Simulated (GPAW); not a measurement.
# O K edge of LiTiO2 (R3m): cell size and cost

How large a supercell does the O K edge of LiTiO2 (R3m) need, and what does it cost? The absorber has 3 Ti at 2.07 Å and 3 Li at 2.13 Å (octahedral, site symmetry 3m).

The runs were made apart and are set side by side; the one with the holes farthest apart serves as the reference. All curves get a further Gaussian of 1.5 eV full width, so that line shapes and meshes matter less.

**1. Cost and result by level**

| run | hole distance (Å) | k mesh | core time | raw zero (eV) | zero less the added terms (eV) | r.m.s. from the reference after the best shift (%) |
| --- | --- | --- | --- | --- | --- | --- |
| GPAW LDA, 16 atoms | 5.8 | 5×5×5 | 22 min | 535.0 | 526.2 | 2 |
| GPAW LDA, 28 atoms | 6.9 | 4×4×4 | 48 min | 535.1 | 526.2 | - |

Times are from shared hosts. The zero: total-energy differences, less 8.8 eV, the free-atom term for the hole's spin; LDA puts this hole about 4 eV below PBE, itself good to a few eV.

```csv
E (eV),"GPAW LDA, 16 atoms","GPAW LDA, 28 atoms"
-2.00,0.00,0.00
-1.25,0.05,0.06
-0.50,0.28,0.31
0.25,0.71,0.75
1.00,1.02,1.04
1.75,1.18,1.15
2.50,1.40,1.38
3.25,1.30,1.33
4.00,1.04,1.04
4.75,1.18,1.14
5.50,1.15,1.16
6.25,0.96,0.96
7.00,1.10,1.08
7.75,1.32,1.32
8.50,1.37,1.38
9.25,1.46,1.46
10.00,1.68,1.66
10.75,1.87,1.85
11.50,1.81,1.79
12.25,1.46,1.47
13.00,1.01,1.04
13.75,0.61,0.64
14.50,0.35,0.37
15.25,0.24,0.25
16.00,0.26,0.25
16.75,0.34,0.32
17.50,0.42,0.41
18.25,0.45,0.45
19.00,0.44,0.45
19.75,0.43,0.43
20.50,0.46,0.45
21.25,0.49,0.49
22.00,0.53,0.54
22.75,0.56,0.57
23.50,0.58,0.59
24.25,0.59,0.60
25.00,0.60,0.61
25.75,0.63,0.63
26.50,0.71,0.68
27.25,0.85,0.80
28.00,1.05,0.99
28.75,1.29,1.23
29.50,1.50,1.48
30.25,1.64,1.66
31.00,1.66,1.71
31.75,1.58,1.65
```

**2. Reading**

The smallest cell differs from the reference by 2 % r.m.s. after a shift of 0.0 eV at 0.46 of its cost, so it already gives the shape. Its highest intensity below 16 eV lies at 11.0 eV against 11.0 eV. Whether the reference itself is converged wasn't tested.

 Lifetime broadening is put in by hand, and intensities beyond about 20 eV depend on it. Meshes are coarse enough for small ripples in LiTiO2 (R3m) and LiTiO2 (R3m). An odd electron count makes a spin-paired run metallic (right for a metal, not for a magnetic or distorted insulator) in LiTiO2 (R3m) and LiTiO2 (R3m). No gap over 0.35 eV is found on the unit cell's mesh (right for a metal, a fault of the functional for a small-gap or correlated insulator) in LiTiO2 (R3m) and LiTiO2 (R3m). Some cells keep the holes under 6.5 Å apart, so shapes are probably not fully converged. LiTiO2 (R3m) and LiTiO2 (R3m) have several inequivalent sites of the absorber; only the listed one is shown, while a measurement adds them all. The structures are entries of the Materials Project (computed), used as given.

Measured cost of this study's runs, whether or not they are used above (GPAW, LDA, LiTiO2, cutoff 500 eV), on shared hosts:

| run | atoms | k-mesh | spectrum's k-mesh | empty bands | core hole | hardware | runs | wall time |
| --- | --- | --- | --- | --- | --- | --- | --- | --- |
| SCF | 4 | 10×10×10 | – | – | – | 4 MPI ranks of Arm Neoverse V2 | 1 | 65 s |
| SCF | 28 | 3×3×3 | – | – | – | 4 MPI ranks of Arm Neoverse V2 | 1 | 2 min |
| core-level spectrum | 28 | 3×3×3 | 4×4×4 | 198 | XCH | 4 MPI ranks of Arm Neoverse V2 | 1 | 12 min |
| SCF | 4 | 10×10×10 | – | – | – | 2 MPI ranks of Arm Neoverse V1 | 1 | 2.9 min |
| SCF | 16 | 4×4×4 | – | – | – | 2 MPI ranks of Arm Neoverse V1 | 4 | 1.8 to 3.5 min each |
| core-level spectrum | 16 | 4×4×4 | 5×5×5 | 115 | XCH | 2 MPI ranks of Arm Neoverse V1 | 1 | 11 min |

[Logs are printed without paths, hosts, clocks, repeated set-up lines and the standing remarks that a program may print on its own settings, such as how far it seeks lower states.]

[Hosts, paths, dates, database ids (printed as entryN), source tags and the programs' standing remarks are cut or masked in the printed files.]
